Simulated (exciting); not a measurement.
# Electron–core-hole interaction in the Cl K spectrum of TlClO3, part 2 of 3

How far do the exchange and direct terms reshape the Cl K edge of TlClO3?

exciting sodium; X-ray absorption, core-level Bethe-Salpeter equation, exchange and statically screened direct term, Tamm-Dancoff, all-electron LAPW+lo LDA.

So far: Starting point; The self-consistent potential; A richer basis for the empty states.

## (4) Screening, kernels and BSE for Cl atom 2

The absorber has nearest neighbours 3 O at 1.51 Å (site symmetry 3m).

The input, input.xml:

```
<input>
  <title>TlClO3</title>
  <structure speciespath="." autormt="false" epslat="1.0e-5">
    <crystal>
      <basevect>5.7791373111 3.3365864824 5.4964561106</basevect>
      <basevect>-5.7791373111 3.3365864824 5.4964561106</basevect>
      <basevect>0.0000000000 -6.6731729645 5.4964561106</basevect>
    </crystal>
    <species speciesfile="Tl.xml" rmt="2.010">
      <atom coord="0.9993440000 0.9993440000 0.9993440000"/>
    </species>
    <species speciesfile="Cl.xml" rmt="1.387">
      <atom coord="0.5111580000 0.5111580000 0.5111580000"/>
    </species>
    <species speciesfile="O.xml" rmt="1.387">
      <atom coord="0.4442280000 0.8410420000 0.4442280000"/>
      <atom coord="0.4442280000 0.4442280000 0.8410420000"/>
      <atom coord="0.8410420000 0.4442280000 0.4442280000"/>
    </species>
  </structure>
  <groundstate do="skip" xctype="LDA_PW" ngridk="3 3 3" rgkmax="7" gmaxvr="14" nempty="8" swidth="0.001" maxscl="100" epsengy="1e-5"/>
  <xs xstype="BSE" ngridk="3 3 3" ngridq="3 3 3" vkloff="0.097 0.273 0.493" rgkmax="7" nempty="37" gqmax="3" lmaxapwwf="5" lmaxemat="2" broad="0.01654" tevout="true">
    <energywindow intv="100.418 102.035" points="439"/>
    <screening screentype="full" nempty="62"/>
    <BSE xas="true" xasspecies="2" xasatom="1" xasedge="K" bsetype="singlet" nstlxas="1 33"/>
    <qpointset>
      <qpoint>0 0 0</qpoint>
    </qpointset>
    <plan>
      <doonly task="xsgeneigvec"/>
      <doonly task="writepmatxs"/>
      <doonly task="scrgeneigvec"/>
      <doonly task="scrwritepmat"/>
      <doonly task="screen"/>
      <doonly task="scrcoulint"/>
      <doonly task="exccoulint"/>
    </plan>
  </xs>
</input>
```

The input, input.xml for the last start (plan only):

```
  <plan>
    <doonly task="bse"/>
  </plan>
```

The run is started by

```sh
$ OMP_NUM_THREADS=1 mpirun -n 2 exciting
$ OMP_NUM_THREADS=2 exciting
```

Numbers of over 12 decimals in the logs are rounded to 6 here.

What it wrote:

```text
| EXCITING SODIUM started for task xsgeneigvec ( 301)                          =
One-shot GS runs for BSE calculations
One-shot GS runs for k+qmt/2 grids
Info(xsgeneigvec): Generating eigenvectors for Q-point      1
Info(xsgeneigvec): Generation of eigenvectors finished
| EXCITING SODIUM started for task writepmatxs ( 320)                          =
Info(writepmatxs): Momentum matrix elements finished
| EXCITING SODIUM started for task scrgeneigvec ( 401)                         =
One-shot GS runs for BSE calculations
One-shot GS runs for k+qmt/2 grids
Info(xsgeneigvec): Generating eigenvectors for Q-point      1
Using screening GS parameters.
Info(xsgeneigvec): Generation of eigenvectors finished
| EXCITING SODIUM started for task scrwritepmat ( 420)                         =
Info(writepmatxs): Momentum matrix elements finished
Info(scrwritepmat): Momentum matrix elements for screening finished
| EXCITING SODIUM started for task screen ( 430)                               =
Info(screenlauncher): Calculating screening for unshifted q-grid.
Info(screenlauncher): Number of q points:      10
Info(screenlauncher): lowest (partially)  unoccupied state:     23
Info(screenlauncher): highest (partially) occupied state  :     22
Info(screenlauncher): number of occupied states considered:   22
Info(screenlauncher): number of unoccupied states considered:   63
Info(screenlauncher): Starting loop over q-points
Info(screenlauncher): Screening for unshifted q-grid finished
Info(screenlauncher): Screening finished
| EXCITING SODIUM started for task scrcoulint ( 440)                           =
Info(scrcoulintlauncher): Setting up screened Coulomb interaction matrix W.
Info(scrcoulintlauncher): Using momentum transfer vectors from list :   1 to  1
Info(scrcoulintlauncher): Calculating screened Coulomb interaction matrix W
Info(scrcoulintlauncher): Momentum transfer list index: iqmt=  1
Info(scrcoulintlauncher): Momentum transfer: vqmtl=   0.000   0.000   0.000
Info(scrcoulintlauncher): Calculating RR block of W
Info(scrcoulint): Inspecting occupations...
Info(setranges_modxs): Number of non-reduced k-points:       27
Info(setranges_modxs): Number of states considered:       60
Info(setranges_modxs): Number of (partially) occupied states:       10
Info(setranges_modxs): Highest (partially) occupied states:       22
Info(setranges_modxs): Number of (partially) unoccupied states:       38
Info(setranges_modxs): Lowest (partially) unoccupied states:       23
Info(scrcoulint): Selecting transitions...
Info(select_transitions): Inspecting transitions in the  band interval:
  lowest occupied state:   1
  highest occupied state:   2
  lowest unoccupied state:  23
  highest unoccupied state:  55
  Opening gap with a scissor of:      0.000/H      0.000/eV
Info(select_transitions): Number of participating transitions:    1782
Info(scrcoulint): Size of file SCCLI will be about     0.024536 GB
Info(scrcoulint): Using q-grid
Info(scrcoulint): Number of reduced q-points:     10
Info(scrcoulint): Number of non-reduced q-points:     27
Info(scrcoulint): Calculating W(G1,G2,qr) fourier coefficients
Info(scrcoulint): Calculating W matrix elements
Info(scrcoulintlauncher): Screened coulomb interaction finished for iqmt=   1
| EXCITING SODIUM started for task exccoulint ( 441)                           =
Info(exccoulintlauncher): Setting up exchange interaction matrix V.
Info(exccoulintlauncher): Using momentum transfer vectors from list :   1 to  1
Info(exccoulintlauncher):Calculating exchange interaction matrix V
Info(exccoulintlauncher): Momentum transfer list index: iqmt=  1
Info(exccoulintlauncher): Momentum transfer: vqmtl=   0.000   0.000   0.000
Info(exccoulintlauncher): Calculating RR block of V
Info(exccoulint): Inspecting occupations...
Info(setranges_modxs): Number of non-reduced k-points:       27
Info(setranges_modxs): Number of states considered:       60
Info(setranges_modxs): Number of (partially) occupied states:       10
Info(setranges_modxs): Highest (partially) occupied states:       22
Info(setranges_modxs): Number of (partially) unoccupied states:       38
Info(setranges_modxs): Lowest (partially) unoccupied states:       23
Info(exccoulint): Selecting transitions...
Info(select_transitions): Inspecting transitions in the  band interval:
  lowest occupied state:   1
  highest occupied state:   2
  lowest unoccupied state:  23
  highest unoccupied state:  55
  Opening gap with a scissor of:      0.000/H      0.000/eV
Info(select_transitions): Number of participating transitions:    1782
Info(exccoulint): Size of file EXCLI will be about     0.024536 GB
Info(exccoulint): Generating plane wave matrix elements for momentum transfer iqmt=   1
  Timing (in seconds)	   :     654.996
Info(exccoulint): Generating V matrix elements
Info(exccoulint): Zeroing Coulomb potential at G+qmt index:  1
Info(exccoulintlauncher): Exchange interaction finished for iqmt=   1
| EXCITING SODIUM started for task bse ( 445)                                  =
Info(bselauncher): Init time:    1.699653
Info(bselauncher): Setting up and diagonalizing BSE Hamiltonian.
Info(bselauncher): Using momentum transfer vectors from list :   1 to  1
Info(bselauncher): Distributing qmt-points over   1 processes.
Info(bselauncher): BSE type: singlet
Info(bselauncher): Momentum transfer list index: iqmt=  1
Info(bselauncher): Momentum transfer: vqmtl=   0.000   0.000   0.000
Info(bse): Inspecting occupations...
Info(setranges_modxs): Number of non-reduced k-points:       27
Info(setranges_modxs): Number of states considered:       60
Info(setranges_modxs): Number of (partially) occupied states:       10
Info(setranges_modxs): Highest (partially) occupied states:       22
Info(setranges_modxs): Number of (partially) unoccupied states:       38
Info(setranges_modxs): Lowest (partially) unoccupied states:       23
Info(select_transitions): Inspecting transitions in the  band interval:
  lowest occupied state:   1
  highest occupied state:   2
  lowest unoccupied state:  23
  highest unoccupied state:  55
  Opening gap with a scissor of:      0.000/H      0.000/eV
Info(select_transitions): Number of participating transitions:    1782
Info(bse): Selecting transitions...
Info(bse):bsegap (eV):  2744.340763
Info(bse): Assembling BSE matrix
  RR/RA blocks of global BSE-Hamiltonian:
  Size of the Hamiltonian:    1782
  Number of k-points:      27
  Distributing matrix to   1 processes
  Local matrix shape   1782 x  1782
Info(bse): max local RAM needed for BSE matrices ~     0.047319 GB
Info(setup_bse_block): Setting up RR part of hamiltonian
Info(setup_bse_block): Singlet spin state
Info(bse): Diagonalizing RR Hamiltonian (TDA)
Info(bse): Invoking Lapack routine ZHEEVR
      1782 eigen solutions found in the interval:
         i1=       1 i2=    1782
Info(bse): Writing excition energies and oscillator strengths to text file.
Info(makespectrum_dist): Making spectrum using formula for coupling with time reversed AR basis.
Info(makespectrum_dist): Using formalism for vanishing momentum transfer.
Info(writederived): Writing quantities derived from the macroscopic dielectric function.
Info(bselauncher): Spectrum finished for iqmt=  1
Info(bselauncher): All done for BSE type singlet
```

Run time: 32 min. Hardware: 2 MPI ranks of Arm Neoverse V1, shared host.

Wall time by task: xsgeneigvec 59 s, writepmatxs 8.9 s, scrgeneigvec 57 s, scrwritepmat 8.3 s, screen 9 min, scrcoulint 10 min, exccoulint 11 min, bse 7.5 s.

The Cl K spectrum of Cl atom 2 (energy from the Kohn–Sham onset, core level to the lowest empty state found on the meshes used, 2744.34 eV; the shifted mesh sets it, since it comes nearer the band minimum than the ground-state mesh; Im ε scaled to the maximum of the singlet run; cut below the end of the band set):

```
E (eV)  isotropic  ε ⊥ c  ε ∥ c
  -7.0       0.02   0.03   0.01
  -6.5       0.03   0.04   0.01
  -6.0       0.04   0.05   0.02
  -5.5       0.06   0.08   0.03
  -5.0       0.11   0.15   0.04
  -4.5       0.25   0.34   0.07
  -4.0       0.69   0.96   0.13
  -3.5       0.89   1.16   0.33
  -3.0       0.54   0.41   0.80
  -2.5       0.25   0.18   0.41
  -2.0       0.12   0.10   0.16
  -1.5       0.07   0.06   0.09
  -1.0       0.06   0.05   0.08
  -0.5       0.06   0.05   0.08
   0.0       0.05   0.05   0.06
   0.5       0.04   0.04   0.05
   1.0       0.04   0.03   0.04
   1.5       0.03   0.03   0.03
   2.0       0.03   0.03   0.03
   2.5       0.02   0.02   0.03
   3.0       0.03   0.02   0.03
   3.5       0.04   0.03   0.07
   4.0       0.06   0.05   0.07
   4.5       0.09   0.11   0.04
   5.0       0.10   0.13   0.04
   5.5       0.09   0.10   0.05
   6.0       0.09   0.10   0.07
   6.5       0.11   0.12   0.08
   7.0       0.12   0.14   0.09
   7.5       0.11   0.13   0.08
   8.0       0.09   0.09   0.08
   8.5       0.09   0.08   0.09
   9.0       0.10   0.10   0.09
   9.5       0.11   0.12   0.07
  10.0       0.09   0.11   0.06
  10.5       0.07   0.09   0.05
  11.0       0.07   0.08   0.04
  11.5       0.06   0.08   0.03
  12.0       0.06   0.07   0.04
  12.5       0.06   0.07   0.04
  13.0       0.06   0.07   0.04
  13.5       0.07   0.08   0.04
  14.0       0.07   0.09   0.04
  14.5       0.07   0.09   0.04
  15.0       0.06   0.06   0.04
  15.5       0.05   0.05   0.04
  16.0       0.04   0.04   0.05
  16.5       0.04   0.03   0.05
  17.0       0.03   0.03   0.04
  17.5       0.03   0.02   0.04
```

Maxima (height): -3.7 eV (1.00) and 7.1 eV (0.13).

The Hamiltonian has 1782 rows. The lowest groups of eigenvalues and the brightest ones, on the scale above. Core spinors bring spin-forbidden partners, so dark means forbidden by spin or by symmetry, and the shifted mesh splits states that symmetry would keep together:

```
energy (eV)  states within 10 meV  relative strength
     -3.706                     4               1.00
     -2.952                     2               0.29
     -1.013                     2             0.0027
     -0.771                     2             0.0013
     -0.741                     2             6.8e-4
     -0.642                     2             0.0075
      3.770                     2              0.027
      4.688                     2              0.033
      4.780                     2              0.041
      7.195                     4              0.015
      9.496                     2             0.0090
```

## (5) Independent particles

input.xml: that of step 4 with these lines changed.

```diff
@@ -24,3 +24,3 @@
     <screening screentype="full" nempty="62"/>
-    <BSE xas="true" xasspecies="2" xasatom="1" xasedge="K" bsetype="singlet" nstlxas="1 33"/>
+    <BSE xas="true" xasspecies="2" xasatom="1" xasedge="K" bsetype="IP" nstlxas="1 33"/>
     <qpointset>
@@ -29,9 +29,3 @@
     <plan>
-      <doonly task="xsgeneigvec"/>
-      <doonly task="writepmatxs"/>
-      <doonly task="scrgeneigvec"/>
-      <doonly task="scrwritepmat"/>
-      <doonly task="screen"/>
-      <doonly task="scrcoulint"/>
-      <doonly task="exccoulint"/>
+      <doonly task="bse"/>
     </plan>
```

The run is started by

```sh
$ OMP_NUM_THREADS=2 exciting
```

What it wrote:

```text
| EXCITING SODIUM started for task bse ( 445)                                  =
Info(bselauncher): Init time:    1.696138
Info(bselauncher): Setting up and diagonalizing BSE Hamiltonian.
Info(bselauncher): Using momentum transfer vectors from list :   1 to  1
Info(bselauncher): Distributing qmt-points over   1 processes.
Info(bselauncher): BSE type: IP
Info(bselauncher): Momentum transfer list index: iqmt=  1
Info(bselauncher): Momentum transfer: vqmtl=   0.000   0.000   0.000
Info(bse): Inspecting occupations...
Info(setranges_modxs): Number of non-reduced k-points:       27
[...]
highest unoccupied state:  55
  Opening gap with a scissor of:      0.000/H      0.000/eV
Info(select_transitions): Number of participating transitions:    1782
Info(bse): Selecting transitions...
Info(bse):bsegap (eV):  2744.340763
Info(bse): IP requested, nothing much to do
Info(bse): Writing excition energies and oscillator strengths to text file.
Info(makespectrum_dist): Making spectrum using formula for coupling with time reversed AR basis.
Info(makespectrum_dist): Using formalism for vanishing momentum transfer.
Info(writederived): Writing quantities derived from the macroscopic dielectric function.
Info(bselauncher): Spectrum finished for iqmt=  1
Info(bselauncher): All done for BSE type IP
```

Elapsed: 3 s, on 2 threads.

Maxima (height): 2.1 eV (0.47), 6.3 eV (0.08), 8.7 eV (0.13) and 11.4 eV (0.12). Against the singlet run the r.m.s. difference is 112 %. Moving the earlier curve by +5.7 eV leaves 44 %. The highest maximum lies at 2.1 eV (0.47), against -3.7 eV (1.00).

## (6) Exchange alone

input.xml: that of step 5 with these lines changed.

```diff
@@ -24,3 +24,3 @@
     <screening screentype="full" nempty="62"/>
-    <BSE xas="true" xasspecies="2" xasatom="1" xasedge="K" bsetype="IP" nstlxas="1 33"/>
+    <BSE xas="true" xasspecies="2" xasatom="1" xasedge="K" bsetype="RPA" nstlxas="1 33"/>
     <qpointset>
```

The run is started by

```sh
$ OMP_NUM_THREADS=2 exciting
```

What it wrote:

```text
| EXCITING SODIUM started for task bse ( 445)                                  =
Info(bselauncher): Init time:    1.696341
Info(bselauncher): Setting up and diagonalizing BSE Hamiltonian.
Info(bselauncher): Using momentum transfer vectors from list :   1 to  1
Info(bselauncher): Distributing qmt-points over   1 processes.
Info(bselauncher): BSE type: RPA
Info(bselauncher): Momentum transfer list index: iqmt=  1
Info(bselauncher): Momentum transfer: vqmtl=   0.000   0.000   0.000
Info(bse): Inspecting occupations...
Info(setranges_modxs): Number of non-reduced k-points:       27
[...]
Info(setup_bse_block): Setting up RR part of hamiltonian
Info(setup_bse_block): Using RPA approximation
Info(bse): Diagonalizing RR Hamiltonian (TDA)
Info(bse): Invoking Lapack routine ZHEEVR
      1782 eigen solutions found in the interval:
         i1=       1 i2=    1782
Info(bse): Writing excition energies and oscillator strengths to text file.
Info(makespectrum_dist): Making spectrum using formula for coupling with time reversed AR basis.
Info(makespectrum_dist): Using formalism for vanishing momentum transfer.
Info(writederived): Writing quantities derived from the macroscopic dielectric function.
Info(bselauncher): Spectrum finished for iqmt=  1
Info(bselauncher): All done for BSE type RPA
```

Run time: 9 s. Hardware: 2 threads.

Maxima (height): 2.1 eV (0.47), 6.3 eV (0.08), 8.7 eV (0.13) and 11.4 eV (0.12). The spectrum is that of the independent-particle run within 1 %.

## (7) Another input

In this try the input is made faulty on purpose, to show what that does.

input.xml: that of step 6 with these lines changed.

```diff
@@ -23,4 +23,4 @@
     <energywindow intv="100.418 102.035" points="439"/>
-    <screening screentype="full" nempty="62"/>
-    <BSE xas="true" xasspecies="2" xasatom="1" xasedge="K" bsetype="RPA" nstlxas="1 33"/>
+    <screening screentype="full" nempty="3"/>
+    <BSE xas="true" xasspecies="2" xasatom="1" xasedge="K" bsetype="singlet" nstlxas="1 33"/>
     <qpointset>
@@ -29,3 +29,6 @@
     <plan>
-      <doonly task="bse"/>
+      <doonly task="scrgeneigvec"/>
+      <doonly task="scrwritepmat"/>
+      <doonly task="screen"/>
+      <doonly task="scrcoulint"/>
     </plan>
```

The run is started by

```sh
$ OMP_NUM_THREADS=1 mpirun -n 2 exciting
```

What it wrote:

```text
| EXCITING SODIUM started for task scrgeneigvec ( 401)                         =
One-shot GS runs for BSE calculations
One-shot GS runs for k+qmt/2 grids
Info(xsgeneigvec): Generating eigenvectors for Q-point      1
Using screening GS parameters.
Info(xsgeneigvec): Generation of eigenvectors finished
| EXCITING SODIUM started for task scrwritepmat ( 420)                         =
Info(writepmatxs): Momentum matrix elements finished
Info(scrwritepmat): Momentum matrix elements for screening finished
| EXCITING SODIUM started for task screen ( 430)                               =
Info(screenlauncher): Calculating screening for unshifted q-grid.
Info(screenlauncher): Number of q points:      10
Info(screenlauncher): lowest (partially)  unoccupied state:     23
Info(screenlauncher): highest (partially) occupied state  :     22
Info(screenlauncher): number of occupied states considered:   22
Info(screenlauncher): number of unoccupied states considered:    4
Info(screenlauncher): Starting loop over q-points
Info(screenlauncher): Screening for unshifted q-grid finished
Info(screenlauncher): Screening finished
| EXCITING SODIUM started for task scrcoulint ( 440)                           =
Info(scrcoulintlauncher): Setting up screened Coulomb interaction matrix W.
Info(scrcoulintlauncher): Using momentum transfer vectors from list :   1 to  1
Info(scrcoulintlauncher): Calculating screened Coulomb interaction matrix W
Info(scrcoulintlauncher): Momentum transfer list index: iqmt=  1
Info(scrcoulintlauncher): Momentum transfer: vqmtl=   0.000   0.000   0.000
Info(scrcoulintlauncher): Calculating RR block of W
Info(scrcoulint): Inspecting occupations...
Info(setranges_modxs): Number of non-reduced k-points:       27
Info(setranges_modxs): Number of states considered:       60
Info(setranges_modxs): Number of (partially) occupied states:       10
Info(setranges_modxs): Highest (partially) occupied states:       22
Info(setranges_modxs): Number of (partially) unoccupied states:       38
Info(setranges_modxs): Lowest (partially) unoccupied states:       23
Info(scrcoulint): Selecting transitions...
Info(select_transitions): Inspecting transitions in the  band interval:
  lowest occupied state:   1
  highest occupied state:   2
  lowest unoccupied state:  23
  highest unoccupied state:  55
  Opening gap with a scissor of:      0.000/H      0.000/eV
Info(select_transitions): Number of participating transitions:    1782
Info(scrcoulint): Size of file SCCLI will be about     0.024536 GB
Info(scrcoulint): Using q-grid
Info(scrcoulint): Number of reduced q-points:     10
Info(scrcoulint): Number of non-reduced q-points:     27
```

It took 11 min on 2 MPI ranks.

The run was cut off at its time limit.

What this input changed: empty states in the screening from 62 to 3.

(Continued in part 3 of 3.)

[Banner, clock and machine lines of the logs are left out without a mark of their own.]

[Logs are printed without paths, hosts, clocks, repeated set-up lines and the standing remarks that a program may print on its own settings, such as how far it seeks lower states.]

[Hosts, paths, dates, database ids (printed as entryN), source tags and the programs' standing remarks are cut or masked in the printed files.]
